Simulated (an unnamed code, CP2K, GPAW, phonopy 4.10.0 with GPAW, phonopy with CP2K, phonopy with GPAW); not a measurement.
# Ta (Im-3m): phonons from several programs

Aim: the phonons of Ta (Im-3m) from the forces of several programs and bases.

Program: the unnamed code. Level of theory: DFT PBE, scalar-relativistic, plane waves, PAW (first level). Results are calculated unless marked as measured.

## Step 1: The starting structure

Symmetry: Im-3m, No. 229, cubic system. Conventional cell: a = 3.303 Å, b = 3.303 Å, c = 3.303 Å, α = 90.00°, β = 90.00°, γ = 90.00°. Nearest to Ta lie 8 Ta at 2.86 Å.

Structure file:

```cif
data_structure
_symmetry_space_group_name_H-M 'P 1'
_symmetry_Int_Tables_number 1
_cell_length_a 2.8601
_cell_length_b 2.8601
_cell_length_c 2.8601
_cell_angle_alpha 70.529
_cell_angle_beta 109.471
_cell_angle_gamma 70.529
_cell_volume 18.01
loop_
_atom_site_label
_atom_site_type_symbol
_atom_site_fract_x
_atom_site_fract_y
_atom_site_fract_z
_atom_site_occupancy
Ta1 Ta 0.00000 0.00000 0.00000 1
```

## Step 2: A first look

A cheap run with smearing and empty bands tells whether the crystal has a gap, which sets the smearing width and the k meshes later on.

File input.yaml:

```yaml
crystal:
  lattice:
    - [1.65128, 1.65128, 1.65128]
    - [-1.65128, 1.65128, 1.65128]
    - [-1.65128, -1.65128, 1.65128]
  atoms:
    - { symbol: Ta, position: [0.0, 0.0, 0.0] }
kpoints:
  mp_grid: { grid: [8, 8, 8] }
hamiltonian:
  xc: pbe
scf:
  occupations: { method: gaussian, width: 0.1 }
output:
  forces: true
  stress: true
  eigenvalues: true
```

Run with:

```sh
dft run input.yaml --threads 4 --pin off --max-ram 17408MiB --backend cpu --events-out ev --progress --plain --runs-dir out
```

Planned after this: relaxation; tight relaxation; reference phonons by linear response; displaced cells, GPAW PBE szp(dzp); from forces to phonons, GPAW PBE szp(dzp); the two compared: unnamed-code PBE and GPAW PBE szp(dzp); the ladder. Settings of the main run: cutoff 420 eV, 18×18×18 k-mesh, Fermi-Dirac occupations, smearing width 0.1 eV, 3×3×3 q-mesh.

What does the calculation give for the highest frequency, unnamed-code PBE?

In the first level's cell, GPAW PBE szp(dzp) misses unnamed-code PBE by 3.3 % of its highest frequency (root mean square). With unnamed-code PBE, Ta is stable on the wavevectors solved, and its spectrum reaches 155 cm⁻¹. Where modes are paired by rank, a crossing of modes can hide larger changes than these shares show.

```
volume per atom                                                                  : 18.3 Å³
lowest mode on the q mesh (acoustic ones at the zone centre apart) (first level) : 78.0 cm⁻¹
heat capacity at 300 K (first level)                                             : 24.3 J/(mol atoms K)
highest frequency, unnamed-code PBE                                                    : 155.4 cm⁻¹
highest frequency, GPAW PBE szp(dzp)                                             : 161.4 cm⁻¹
```

Run on this crystal but set aside and not shown: CP2K PBE DZVP-MOLOPT-SR-GTH (a grid too coarse for forces; it missed the first level by 27 % in the root mean square). These are harmonic frequencies at zero temperature: anharmonic shifts and linewidths and thermal expansion are left out. Spin-orbit coupling is left out, which can matter for the heavy elements here. In a metal the frequencies hang on the k mesh and the smearing, most of all near Kohn anomalies. The q mesh stands for a supercell only 8.6 Å across, so branches between the solved wavevectors are rough. The electrons are smeared by 0.1 eV in the forces, which acts like an electron temperature; in a metal or semimetal, modes can move by several per cent with it and with the k mesh.

Measured cost of this study's runs, whether or not they are used above (PBE, Ta), on shared hosts:

| program | run | atoms | k-mesh | cutoff | basis | q-mesh | supercell | hardware | wall time |
| --- | --- | --- | --- | --- | --- | --- | --- | --- | --- |
| unnamed code | SCF | 1 | 8×8×8 | 420 eV | – | – | – | 4 threads of Arm Neoverse V1 | 0.8 s |
| unnamed code | cell relaxation | 1 | 18×18×18 | 420 eV | – | – | – | 4 threads of Arm Neoverse V1 | 3.3 s |
| unnamed code | cell relaxation | 1 | 20×20×20 | 420 eV | – | – | – | 4 threads of Arm Neoverse V1 | 3.3 s |
| unnamed code | DFPT phonons | 1 | 18×18×18 | 420 eV | – | 3×3×3 | – | 4 threads of Arm Neoverse V1 | 42 s |

[Host names and launcher messages were left out of these logs when they were recorded.]

[Logs are printed without paths, hosts, clocks, repeated set-up lines and the standing remarks that a program may print on its own settings, such as how far it seeks lower states.]

[Hosts, paths, dates, database ids (printed as entryN), source tags and the programs' standing remarks are cut or masked in the printed files.]
